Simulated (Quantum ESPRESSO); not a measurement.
# Angle-resolved view of the (100) face of fcc Ca (6-atom slab), part 4 of 6

Wanted: the bands by layer, the work function or ionisation potential, and valence spectra of the (100) face of fcc Ca (6-atom slab).

Quantum ESPRESSO 7.5; DFT, PBEsol, plane waves, ultrasoft GBRV pseudopotentials, scalar-relativistic.

So far, work function, upper face (eV): step 5 (planar potential and vacuum level) 2.79.

### Step 6. Projected DOS and spectra

projwfc.x splits the states by atom and shell, which the spectra need, since each shell has its own cross section.

projwfc.in

```
&projwfc
  prefix = 'pes'
  outdir = './tmp'
  filpdos = 'pes'
  ngauss = 0
  degauss = 0.01102
  DeltaE = 0.05
  Emin = -28.52
  Emax = 13.48
/
```

Run with:

```sh
$ OMP_NUM_THREADS=1 mpirun -n 4 projwfc.x -in projwfc.in > projwfc.out
```

The log of the run:

```text
[banner, memory and clock lines left out]
Program PROJWFC v.7.5 starts

          URL

     ./tmp/pes.save/

     IMPORTANT: XC functional enforced from input :
     Exchange-correlation= PBESOL
                           (   1   4  10   8   0   0   0)
     Any further DFT definition will be discarded
     Please, verify this is what you really want

     negative rho (up, down):  2.160E-05 0.000E+00

     Gaussian broadening (read from input): ngauss,degauss=   0    0.011020

     Calling projwave ....
     one sub-group per band group will be used

     linear algebra parallelized on   4 procs

  Problem Sizes
  natomwfc =           60
  nx       =           30
  nbnd     =           45
  nkstot   =           36
  npwx     =         3466
  nkb      =          108

     Atomic states used for projection
     (read from pseudopotential files):

     state #   1: atom   1 (Ca ), wfc  1 (l=0 m= 1)
     state #   2: atom   1 (Ca ), wfc  2 (l=1 m= 1)
     state #   3: atom   1 (Ca ), wfc  2 (l=1 m= 2)
     state #   4: atom   1 (Ca ), wfc  2 (l=1 m= 3)
     state #   5: atom   1 (Ca ), wfc  3 (l=0 m= 1)
     state #   6: atom   1 (Ca ), wfc  4 (l=2 m= 1)
     state #   7: atom   1 (Ca ), wfc  4 (l=2 m= 2)
     state #   8: atom   1 (Ca ), wfc  4 (l=2 m= 3)
     state #   9: atom   1 (Ca ), wfc  4 (l=2 m= 4)
     state #  10: atom   1 (Ca ), wfc  4 (l=2 m= 5)
     state #  11: atom   2 (Ca ), wfc  1 (l=0 m= 1)
     state #  12: atom   2 (Ca ), wfc  2 (l=1 m= 1)
     state #  13: atom   2 (Ca ), wfc  2 (l=1 m= 2)
     state #  14: atom   2 (Ca ), wfc  2 (l=1 m= 3)
     state #  15: atom   2 (Ca ), wfc  3 (l=0 m= 1)
     state #  16: atom   2 (Ca ), wfc  4 (l=2 m= 1)
[...]
state #  53: atom   6 (Ca ), wfc  2 (l=1 m= 2)
     state #  54: atom   6 (Ca ), wfc  2 (l=1 m= 3)
     state #  55: atom   6 (Ca ), wfc  3 (l=0 m= 1)
     state #  56: atom   6 (Ca ), wfc  4 (l=2 m= 1)
     state #  57: atom   6 (Ca ), wfc  4 (l=2 m= 2)
     state #  58: atom   6 (Ca ), wfc  4 (l=2 m= 3)
     state #  59: atom   6 (Ca ), wfc  4 (l=2 m= 4)
     state #  60: atom   6 (Ca ), wfc  4 (l=2 m= 5)

 k =   0.0000000000  0.0000000000  0.0000000000
==== e(   1) =   -40.93932 eV ====
     psi = 0.493*[#   1]+0.493*[#  51]+0.003*[#  15]+0.003*[#  45]+0.002*[#   5]
          +0.002*[#  55]+0.001*[#   6]+0.001*[#  56]
    |psi|^2 = 1.000
==== e(   2) =   -40.93932 eV ====
     psi = 0.493*[#   1]+0.493*[#  51]+0.003*[#  15]+0.003*[#  45]+0.002*[#   5]
          +0.002*[#  55]+0.001*[#   6]+0.001*[#  56]
    |psi|^2 = 1.000
==== e(   3) =   -40.39474 eV ====
     psi = 0.489*[#  21]+0.489*[#  31]+0.008*[#  25]+0.008*[#  35]+0.002*[#  15]
          +0.002*[#  45]
    |psi|^2 = 1.000
==== e(   4) =   -40.38689 eV ====
     psi = 0.492*[#  21]+0.492*[#  31]+0.004*[#  15]+0.004*[#  45]+0.003*[#  26]
          +0.003*[#  36]
    |psi|^2 = 1.000
==== e(   5) =   -40.22247 eV ====
     psi = 0.491*[#  11]+0.491*[#  41]+0.003*[#   5]+0.003*[#  55]+0.002*[#  25]
          +0.002*[#  35]+0.001*[#  16]+0.001*[#  46]+0.001*[#  15]+0.001*[#  45]

    |psi|^2 = 1.000
==== e(   6) =   -40.22246 eV ====
     psi = 0.489*[#  11]+0.489*[#  41]+0.004*[#  25]+0.004*[#  35]+0.003*[#   5]
          +0.003*[#  55]+0.001*[#  16]+0.001*[#  46]
    |psi|^2 = 1.000
==== e(   7) =   -22.03757 eV ====
     psi = 0.497*[#   2]+0.497*[#  52]+0.002*[#  15]+0.002*[#  45]+0.001*[#  12]
          +0.001*[#  42]
    |psi|^2 = 1.000
==== e(   8) =   -22.03757 eV ====
     psi = 0.497*[#   2]+0.497*[#  52]+0.002*[#  15]+0.002*[#  45]+0.001*[#  12]
          +0.001*[#  42]
    |psi|^2 = 1.000
==== e(   9) =   -21.93365 eV ====
     psi = 0.250*[#   3]+0.250*[#   4]+0.250*[#  53]+0.250*[#  54]
    |psi|^2 = 1.000
==== e(  10) =   -21.93365 eV ====
     psi = 0.250*[#   3]+0.250*[#   4]+0.250*[#  53]+0.250*[#  54]
    |psi|^2 = 1.000
==== e(  11) =   -21.93365 eV ====
     psi = 0.250*[#   3]+0.250*[#   4]+0.250*[#  53]+0.250*[#  54]
    |psi|^2 = 1.000
==== e(  12) =   -21.93365 eV ====
     psi = 0.250*[#   3]+0.250*[#   4]+0.250*[#  53]+0.250*[#  54]
    |psi|^2 = 1.000
==== e(  13) =   -21.48940 eV ====
     psi = 0.480*[#  22]+0.480*[#  32]+0.017*[#  12]+0.017*[#  42]+0.002*[#  15]
          +0.002*[#  45]
    |psi|^2 = 1.000
==== e(  14) =   -21.43421 eV ====
     psi = 0.462*[#  22]+0.462*[#  32]+0.034*[#  12]+0.034*[#  42]+0.002*[#  25]
          +0.002*[#  35]+0.001*[#  15]+0.001*[#  45]
    |psi|^2 = 1.000
==== e(  15) =   -21.43346 eV ====
     psi = 0.248*[#  23]+0.248*[#  24]+0.248*[#  33]+0.248*[#  34]+0.002*[#  13]
          +0.002*[#  14]+0.002*[#  43]+0.002*[#  44]
    |psi|^2 = 1.000
==== e(  16) =   -21.43346 eV ====
     psi = 0.248*[#  23]+0.248*[#  24]+0.248*[#  33]+0.248*[#  34]+0.002*[#  13]
          +0.002*[#  14]+0.002*[#  43]+0.002*[#  44]
    |psi|^2 = 1.000
[...]
psi = 0.247*[#  23]+0.247*[#  24]+0.247*[#  33]+0.247*[#  34]+0.003*[#  13]
          +0.003*[#  14]+0.003*[#  43]+0.003*[#  44]
[...]
psi = 0.247*[#  23]+0.247*[#  24]+0.247*[#  33]+0.247*[#  34]+0.003*[#  13]
          +0.003*[#  14]+0.003*[#  43]+0.003*[#  44]
[...]
psi = 0.479*[#  12]+0.479*[#  42]+0.017*[#  22]+0.017*[#  32]+0.002*[#  25]
          +0.002*[#  35]+0.001*[#   2]+0.001*[#   5]+0.001*[#  52]+0.001*[#  55]

[...]
psi = 0.461*[#  12]+0.461*[#  42]+0.035*[#  22]+0.035*[#  32]+0.001*[#   2]
          +0.001*[#   5]+0.001*[#  52]+0.001*[#  55]
[...]
+0.002*[#  24]+0.002*[#  33]+0.002*[#  34]
[...]
+0.002*[#  24]+0.002*[#  33]+0.002*[#  34]
[...]
+0.003*[#  24]+0.003*[#  33]+0.003*[#  34]
[...]
+0.003*[#  24]+0.003*[#  33]+0.003*[#  34]
[...]
+0.060*[#  55]+0.008*[#  21]+0.008*[#  31]+0.006*[#  11]+0.006*[#  41]
          +0.002*[#   1]+0.002*[#  51]
[...]
+0.050*[#  35]+0.006*[#  11]+0.006*[#  41]+0.004*[#   1]+0.004*[#  51]
          +0.002*[#  16]+0.002*[#  46]+0.001*[#  21]+0.001*[#  31]+0.001*[#   6]
          +0.001*[#  22]+0.001*[#  32]+0.001*[#  56]
[...]
+0.044*[#  45]+0.010*[#   6]+0.010*[#  56]+0.007*[#  26]+0.007*[#  36]
          +0.003*[#   1]+0.003*[#  51]+0.002*[#  12]+0.002*[#  42]+0.002*[#  21]
          +0.002*[#  31]+0.002*[#  16]+0.002*[#  46]+0.001*[#  22]+0.001*[#  32]

[...]
+0.044*[#  45]+0.029*[#   6]+0.029*[#  56]+0.024*[#  26]+0.024*[#  36]
          +0.006*[#  16]+0.006*[#  46]+0.003*[#  12]+0.003*[#  42]+0.001*[#  22]
          +0.001*[#  32]
[...]
+0.004*[#  17]+0.004*[#  18]+0.004*[#  47]+0.004*[#  48]
[...]
+0.073*[#  37]+0.073*[#  38]+0.004*[#  10]+0.004*[#  60]
[...]
+0.003*[#  37]+0.003*[#  38]+0.002*[#  26]+0.002*[#  36]
[...]
k =   0.0000000000  0.1428571429  0.0000000000
[...]
psi = 0.249*[#   3]+0.249*[#   4]+0.249*[#  53]+0.249*[#  54]
[...]
psi = 0.249*[#   3]+0.249*[#   4]+0.249*[#  53]+0.249*[#  54]
[...]
psi = 0.250*[#   3]+0.250*[#   4]+0.250*[#  53]+0.250*[#  54]
[...]
psi = 0.250*[#   3]+0.250*[#   4]+0.250*[#  53]+0.250*[#  54]
[...]
+0.001*[#  15]+0.001*[#  43]+0.001*[#  44]+0.001*[#  45]
[...]
+0.004*[#  43]+0.004*[#  44]
[...]
+0.001*[#  25]+0.001*[#  35]+0.001*[#  52]+0.001*[#  55]
[...]
+0.004*[#  47]+0.004*[#  48]+0.004*[#  15]+0.004*[#  45]
[...]
+0.003*[#   5]+0.003*[#  55]+0.002*[#   6]+0.002*[#  56]
[...]
+0.002*[#  28]+0.002*[#  37]+0.002*[#  38]+0.002*[#  56]
[...]
k =   0.0000000000  0.2142857143  0.0000000000
[...]
psi = 0.495*[#   1]+0.495*[#  51]+0.003*[#  15]+0.003*[#  45]
[...]
psi = 0.495*[#   1]+0.495*[#  51]+0.003*[#  15]+0.003*[#  45]
[...]
psi = 0.497*[#   2]+0.497*[#  52]+0.001*[#  15]+0.001*[#  45]
[...]
psi = 0.497*[#   2]+0.497*[#  52]+0.001*[#  15]+0.001*[#  45]
[...]
+0.003*[#  43]+0.003*[#  44]+0.001*[#  25]+0.001*[#  35]
[...]
+0.005*[#  19]+0.005*[#  49]+0.004*[#  15]+0.004*[#  45]
[...]
+0.004*[#   5]+0.004*[#  55]+0.001*[#  16]+0.001*[#  46]
[...]
+0.026*[#  20]+0.026*[#  50]+0.017*[#  30]+0.017*[#  40]
[...]
k =   0.0000000000  0.2857142857  0.0000000000
[...]
psi = 0.497*[#   2]+0.497*[#  52]
[...]
psi = 0.497*[#   2]+0.497*[#  52]
[...]
k =   0.0000000000  0.3571428571  0.0000000000
[...]
psi = 0.497*[#   2]+0.497*[#  52]
[...]
psi = 0.497*[#   2]+0.497*[#  52]
[...]
k =   0.0000000000  0.4285714286  0.0000000000
[...]
psi = 0.498*[#   2]+0.498*[#  52]
[...]
psi = 0.498*[#   2]+0.498*[#  52]
[...]
+0.002*[#  38]
[...]
k =   0.0000000000 -0.5000000000  0.0000000000
[...]
+0.001*[#  18]+0.001*[#  47]+0.001*[#  48]
[...]
+0.001*[#  18]+0.001*[#  47]+0.001*[#  48]
[...]
+0.001*[#  18]+0.001*[#  47]+0.001*[#  48]
[...]
psi = 0.498*[#   2]+0.498*[#  52]
[...]
psi = 0.498*[#   2]+0.498*[#  52]
[...]
+0.001*[#  15]+0.001*[#  42]+0.001*[#  45]
[...]
+0.001*[#  15]+0.001*[#  42]+0.001*[#  45]
[...]
+0.002*[#  43]+0.002*[#  44]+0.001*[#  15]+0.001*[#  45]
[...]
==== e(  19) =   -21.31329 eV 
[... cut ...]
   8]+0.020*[#  57]
[...]
+0.004*[#  20]+0.004*[#  50]+0.003*[#  29]+0.003*[#  39]
[...]
+0.002*[#  45]
[...]
+0.002*[#  38]+0.001*[#  26]+0.001*[#  36]
[...]
+0.001*[#  48]
[...]
k =   0.2857142857  0.5000000000  0.0000000000
[...]
psi = 0.498*[#   2]+0.498*[#  52]
[...]
psi = 0.498*[#   2]+0.498*[#  52]
[...]
+0.143*[#  44]
[...]
+0.143*[#  44]
[...]
+0.001*[#  47]+0.001*[#  48]
[...]
+0.001*[#  47]+0.001*[#  48]
[...]
+0.005*[#  36]+0.005*[#  39]
[...]
+0.005*[#  36]+0.005*[#  39]
[...]
+0.003*[#  19]+0.003*[#  49]+0.002*[#  26]+0.002*[#  36]
[...]
+0.003*[#  19]+0.003*[#  49]+0.002*[#  26]+0.002*[#  36]
[...]
+0.001*[#  57]+0.001*[#  58]
[...]
+0.001*[#  57]+0.001*[#  58]
[...]
+0.001*[#  45]
[...]
+0.001*[#  45]
[...]
+0.001*[#  15]+0.001*[#  16]+0.001*[#  45]+0.001*[#  46]
[...]
psi = 0.141*[#  20]+0.141*[#  50]+0.038*[#   6]+0.038*[#  56]+0.034*[#  26]
[...]
+0.001*[#  15]+0.001*[#  16]+0.001*[#  45]+0.001*[#  46]
[...]
psi = 0.151*[#  30]+0.151*[#  40]+0.059*[#  27]+0.059*[#  28]+0.059*[#  37]
[...]
+0.001*[#  10]+0.001*[#  60]
[...]
psi = 0.151*[#  30]+0.151*[#  40]+0.059*[#  27]+0.059*[#  28]+0.059*[#  37]
[...]
+0.001*[#  10]+0.001*[#  60]
[...]
psi = 0.134*[#   7]+0.134*[#   8]+0.134*[#  57]+0.134*[#  58]+0.083*[#   5]
[...]
+0.003*[#  26]+0.003*[#  36]+0.001*[#  25]+0.001*[#  35]
[...]
psi = 0.135*[#   7]+0.135*[#   8]+0.135*[#  57]+0.135*[#  58]+0.083*[#   5]
[...]
+0.003*[#  26]+0.003*[#  36]+0.001*[#  25]+0.001*[#  35]
[...]
psi = 0.094*[#  10]+0.094*[#  60]+0.073*[#   7]+0.073*[#   8]+0.073*[#  57]
          +0.073*[#  58]+0.024*[#  15]+0.024*[#  45]+0.024*[#  17]+0.024*[#  18]
          +0.024*[#  47]+0.024*[#  48]+0.018*[#  19]+0.018*[#  49]+0.013*[#  16]
          +0.013*[#  46]+0.002*[#  11]+0.002*[#  41]
[...]
psi = 0.093*[#  10]+0.093*[#  60]+0.073*[#   7]+0.073*[#   8]+0.073*[#  57]
          +0.073*[#  58]+0.024*[#  15]+0.024*[#  45]+0.024*[#  17]+0.024*[#  18]
          +0.024*[#  47]+0.024*[#  48]+0.018*[#  19]+0.018*[#  49]+0.013*[#  16]
          +0.013*[#  46]+0.002*[#  11]+0.002*[#  41]
[...]
psi = 0.329*[#   6]+0.329*[#  56]+0.041*[#  26]+0.041*[#  36]+0.037*[#   9]
          +0.037*[#  59]+0.033*[#  20]+0.033*[#  50]+0.013*[#   5]+0.013*[#  55]
          +0.007*[#  29]+0.007*[#  39]+0.003*[#   7]+0.003*[#   8]+0.003*[#  57]
          +0.003*[#  58]+0.003*[#  30]+0.003*[#  40]+0.002*[#  16]+0.002*[#  46]
          +0.002*[#  25]+0.002*[#  35]+0.001*[#  27]+0.001*[#  28]+0.001*[#  37]
          +0.001*[#  38]
[...]
k =   0.3571428571  0.3571428571  0.0000000000
[...]
psi = 0.495*[#   1]+0.495*[#  51]+0.003*[#   5]+0.003*[#  55]
[...]
psi = 0.494*[#  21]+0.494*[#  31]+0.001*[#  25]+0.001*[#  35]
[...]
==== e(   4) =   -40.38345 eV ====
     psi = 0.491*[#  21]+0.491*[#  31]+0.005*[#  25]+0.005*[#  35]
    |psi|^2 = 1.000
==== e(   5) =   -40.21619 eV ====
     psi = 0.492*[#  11]+0.492*[#  41]+0.003*[#  15]+0.003*[#  45]
    |psi|^2 = 1.000
==== e(   6) =   -40.21619 eV ====
     psi = 0.492*[#  11]+0.492*[#  41]+0.003*[#  15]+0.003*[#  45]
    |psi|^2 = 1.000
==== e(   7) =   -22.02635 eV ====
     psi = 0.498*[#   2]+0.498*[#  52]
    |psi|^2 = 1.000
==== e(   8) =   -22.02635 eV ====
     psi = 0.498*[#   2]+0.498*[#  52]
    |psi|^2 = 1.000
==== e(   9) =   -21.98116 eV ====
     psi = 0.248*[#   3]+0.248*[#   4]+0.248*[#  53]+0.248*[#  54]
    |psi|^2 = 1.000
==== e(  10) =   -21.98116 eV ====
     psi = 0.248*[#   3]+0.248*[#   4]+0.248*[#  53]+0.248*[#  54]
    |psi|^2 = 1.000
==== e(  11) =   -21.98046 eV ====
     psi = 0.249*[#   3]+0.249*[#   4]+0.249*[#  53]+0.249*[#  54]
    |psi|^2 = 1.000
==== e(  12) =
```

Wall time 2.7 s (4 MPI ranks of Arm Neoverse V1, shared host); 11 s of CPU time.

Numbers from this step:

| Quantity | Value |
| --- | --- |
| zero of energy | Fermi level |
| share of occupied states in no projected shell | 0.0199 of the occupied states in the window |
| DOS at the Fermi level | 8.058 states/eV/cell |

The DOS has structure finer than the step of the table below, so its rows give means over 1 eV, whole bins alone (the curve runs from -25.5 to 1.82 eV). Peaks (eV: height): total -23.5: 41.4, -22.9: 63.6, 0.7: 17; Ca 3d 0.8: 14.1; Ca 4s -1.8: 2.37, -1.4: 2.52, 1.5: 0.850; Ca 4p/3d* 0.0: 2.20, 0.7: 2.47; Ca 3p -23.5: 41.3, -22.9: 63.3.

* holds the states left over by the projection beside any projected weight of its own. The DOS by E, zero at the Fermi level; means over each step; values in states/eV/cell:

```csv
E (eV),total,Ca 3d,Ca 4s,Ca 4p/3d*,Ca 3p
-24,4.85,0.00867,0.00637,0,4.84
-23,30.9,0.0696,0.0481,0,30.8
-22,0.212,4.2e-4,2.4e-4,0,0.211
-21,0,0,0,0,0
-20,0,0,0,0,0
-19,0,0,0,0,0
-18,0,0,0,0,0
-17,0,0,0,0,0
-16,0,0,0,0,0
-15,0,0,0,0,0
-14,0,0,0,0,0
-13,0,0,0,0,0
-12,0,0,0,0,0
-11,0,0,0,0,0
-10,0,0,0,0,0
-9,0,0,0,0,0
-8,0,0,0,0,0
-7,0,0,0,0,0
-6,0,0,0,0,0
-5,0,0,0,0,0
-4,0.311,0.00154,0.308,0.00164,0
-3,1.55,0.0624,1.46,0.0214,0
-2,2.63,0.413,2.12,0.0941,0
-1,4.47,1.89,2.23,0.346,0
0,7.55,5.45,0.735,1.37,0
1,12.9,10.9,0.491,1.53,0
```

Sums over each group's atoms; a table of it gives point samples, which can step over narrow peaks. The DOS of the group by E, zero at the Fermi level; 7 of 12 lines; values in states/eV:

```csv
E (eV),other layers: Ca 3d,other layers: Ca 4s,layer 1: Ca 3d,layer 3: Ca 3d,layer 2: Ca 3d,layer 1: Ca 4s,layer 2: Ca 4s
-25,0,0,0,0,0,0,0
-24,6.9e-5,5.2e-5,2.2e-5,0,4.6e-5,1.1e-5,4.0e-5
-23,0.0488,0.0356,0.00487,0.0267,0.0172,0.00344,0.0126
-22,0,0,0,0,0,0,0
-21,0,0,0,0,0,0,0
-20,0,0,0,0,0,0,0
-19,0,0,0,0,0,0,0
-18,0,0,0,0,0,0,0
-17,0,0,0,0,0,0,0
-16,0,0,0,0,0,0,0
-15,0,0,0,0,0,0,0
-14,0,0,0,0,0,0,0
-13,0,0,0,0,0,0,0
-12,0,0,0,0,0,0,0
-11,0,0,0,0,0,0,0
-10,0,0,0,0,0,0,0
-9,0,0,0,0,0,0,0
-8,0,0,0,0,0,0,0
-7,0,0,0,0,0,0,0
-6,0,0,0,0,0,0,0
-5,0,0,0,0,0,0,0
-4,1.2e-4,0.0809,6.0e-5,2.2e-5,3.3e-5,0.0103,0.0297
-3,0.0268,0.747,0.00902,0.0107,0.00701,0.212,0.289
-2,0.201,1.13,0.0557,0.0758,0.0692,0.418,0.311
-1,0.894,1.14,0.236,0.295,0.363,0.471,0.333
0,2.63,0.249,0.827,0.883,0.915,0.108,0.0665
1,5.13,0.173,1.93,2.02,1.18,0.0709,0.0491
```

Simulated valence spectra by photon energy, shown to 13 eV, since a deeper line would dwarf them at some energies; the 100 % can be that line's tail at the edge; this run's widths, added to any smearing of the DOS itself: Gaussian 0.1 eV, Lorentzian 0.1 eV plus 0.03 an eV of depth. Intensity against binding energy, zero at the Fermi level; values in % of the maximum within 13 eV:

```csv
binding energy (eV),21.2 eV,150 eV,1486.7 eV,2150 eV,8047.8 eV
-1.0,1.00,1.50,3.12,2.63,1.58
-0.5,2.73,3.27,4.64,3.95,2.67
0.0,67.1,67.3,38.4,30.1,19.7
0.5,79.2,80.8,83.9,77.3,70.1
1.0,48.3,53.9,99.2,97.3,95.1
1.5,24.2,30.6,92.3,93.1,93.9
2.0,13.1,19.8,87.2,89.3,91.4
2.5,6.32,12.1,70.6,72.7,74.7
3.0,3.24,8.03,56.7,58.5,60.1
3.5,1.53,4.88,38.5,39.6,40.3
4.0,0.523,1.93,12.8,12.6,11.6
4.5,0.240,1.13,5.10,4.46,2.92
5.0,0.167,1.03,4.29,3.57,1.89
5.5,0.126,1.01,4.10,3.32,1.52
6.0,0.0998,1.02,4.11,3.26,1.35
6.5,0.0813,1.05,4.21,3.31,1.27
7.0,0.0677,1.09,4.37,3.41,1.24
7.5,0.0573,1.14,4.58,3.55,1.24
8.0,0.0492,1.20,4.83,3.73,1.26
8.5,0.0427,1.27,5.12,3.95,1.30
9.0,0.0374,1.35,5.45,4.20,1.35
9.5,0.0331,1.44,5.83,4.48,1.42
10.0,0.0295,1.54,6.26,4.81,1.51
10.5,0.0264,1.66,6.75,5.17,1.61
11.0,0.0238,1.79,7.30,5.59,1.73
11.5,-,1.95,7.93,6.07,1.86
12.0,-,2.12,8.65,6.62,2.02
12.5,-,2.32,9.47,7.25,2.20
```

Maxima picked by a test of local sharpness, so broad peaks and shoulders can be missing; peaks within 0.45 eV of a curve's cut are left out. Valence peaks, by row:

```csv
photon energy (eV),binding energy (eV),height (% of the maximum within 13 eV),main shell,its share (%)
21.2,0.102,100,Ca 3d,98.96
150,22.95,1051,Ca 3p,99.88
150,0.102,100,Ca 3d,94.03
1487,22.9,4702,Ca 3p,99.97
1487,1.802,90.6,Ca 4s,93.05
1487,1.252,100,Ca 4s,88.96
1487,0.852,99.57,Ca 4s,82.77
2150,22.9,3602,Ca 3p,99.96
2150,1.802,92.36,Ca 4s,95.65
2150,1.302,100,Ca 4s,93.64
8048,22.9,1077,Ca 3p,99.87
8048,1.802,94.11,Ca 4s,99.09
8048,1.302,100,Ca 4s,98.82
```

(Continued in part 5 of 6.)

[Logs are printed without paths, hosts, clocks, repeated set-up lines and the standing remarks that a program may print on its own settings, such as how far it seeks lower states.]

[Hosts, paths, dates, database ids (printed as entryN), source tags and the programs' standing remarks are cut or masked in the printed files.]

[Maps of the electrostatic potential energy from the unnamed code leave out the sawtooth potential of an applied field or a dipole correction, so their vacuum need not be flat; work functions include it.]
